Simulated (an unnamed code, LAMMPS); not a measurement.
# Static equation of state of glassy CaAl2SiO6 (120 atoms)

Density of this cell: 2.93 g/cm³. The cell holds 120 atoms: 24 Al, 12 Ca, 72 O and 12 Si. Cell: a = 11.322 Å, b = 11.474 Å, c = 11.421 Å, α = 91.3°, β = 88.9°, γ = 87.0°. The starting structure: 120 atoms (24 Al, 12 Ca, 72 O, 12 Si) placed at random at 2.9 g/cm³, melted at 4500 K for 20 ps at fixed volume with the Morse and Coulomb pair potential with partial charges (Pedone, Malavasi, Menziani, Cormack and Segre, J. Phys. Chem. B 110, 11780 (2006)). Quenched from 4500 K to 300 K at 20 K/ps and fixed volume, held 20 ps at zero pressure.

Calculated with the unnamed code: Kohn-Sham DFT, PBE, PAW (set soft_2), plane waves; cutoff 420 eV, Γ point, gaussian smearing of 0.025 eV. Cell and atoms were relaxed first, to V0 = 12.341 Å³ an atom at a residual P0 = -0.007 GPa. The cell was then scaled evenly, and the atoms were relaxed at each volume.

| volume (Å³/atom) | pressure (GPa) |
| --- | --- |
| 11.107 | 8.906 |
| 11.600 | ? |
| 11.971 | 1.947 |
| 12.711 | -2.164 |
| 13.081 | -2.768 |

**Question.** Fit the third-order Birch–Murnaghan equation to the rows given and interpolate to the withheld row.

Worked fit:

Take the Eulerian strain f = ½[(V0/V)^(2/3) − 1] and the normalised pressure F = (P − P0) / [3f(1 + 2f)^(5/2)]. The third-order Birch–Murnaghan equation is then the line F = B0 + (3/2)B0(B′ − 4) f, so u = f and v = F.

```
      u = f  v = F (GPa)
  0.0363828      68.5076
  0.0102569      60.3442
-0.00975658      77.4368
 -0.0190506      53.2351
```

With n = 4: mean u = 0.00445813, mean v = 64.8809, Σ(u − ū)² = 0.0018075, Σ(u − ū)(v − v̄) = 0.18477. Slope b = 0.18477 / 0.0018075 = 102.22; intercept a = v̄ − b ū = 64.425.

So B0 = a = 64.4 GPa and B′ = 4 + 2b/(3a) = 5.06. At the withheld volume f = 0.02106, F = a + b f = 66.58 GPa, and P = P0 + 3f(1 + 2f)^(5/2) F.

Prediction at 11.600: 4.656 GPa. The run gave 4.647 GPa, so the fit is high by 0.0088 GPa (0.19 % of the value).

The series isn't one smooth equation of state: even a line fitted to all rows, the withheld one included, misses F by up to 18.1 %, the count of bonds changes along the series, an atom moves over 0.5 Å in some relaxation and a scaled cell ends below the relaxed one in energy. B0 and B′ are then only the numbers of this fit, not moduli of the material. Among the rows given, the largest miss of the fit is at 13.081, by 0.48 GPa (4.1 % of the range of the table).

Limits: Static cells at zero temperature; the cell shape is held. The program notes that the SCF threshold of these relaxations is loose for the stress. The quench rate of 20 K/ps is many orders above laboratory rates, so the cell is likely richer in defects and strain than a real sample. The network of bonds at the start is that of the classical potential that made the cell, and needn't be the one that DFT or experiment would give. Only the Γ point is sampled, in a cell whose shortest periodic width is 11 Å.

Wall times in the study that this comes from, which may hold more runs than are used here (unnamed code, PBE, CaAl2SiO6, 120 atoms, k-mesh 1×1×1, cutoff 420 eV), all on 4 threads of Intel Xeon 6975P-C (Granite Rapids), shared host:

| run | runs | wall time |
| --- | --- | --- |
| SCF and DOS | 1 | 15 s |
| relaxation of atoms | 5 | 95 s to 3.5 min each |

[Logs are printed without paths, hosts, clocks, repeated set-up lines and the standing remarks that a program may print on its own settings, such as how far it seeks lower states.]

[Hosts, paths, dates, database ids (printed as entryN), source tags and the programs' standing remarks are cut or masked in the printed files.]
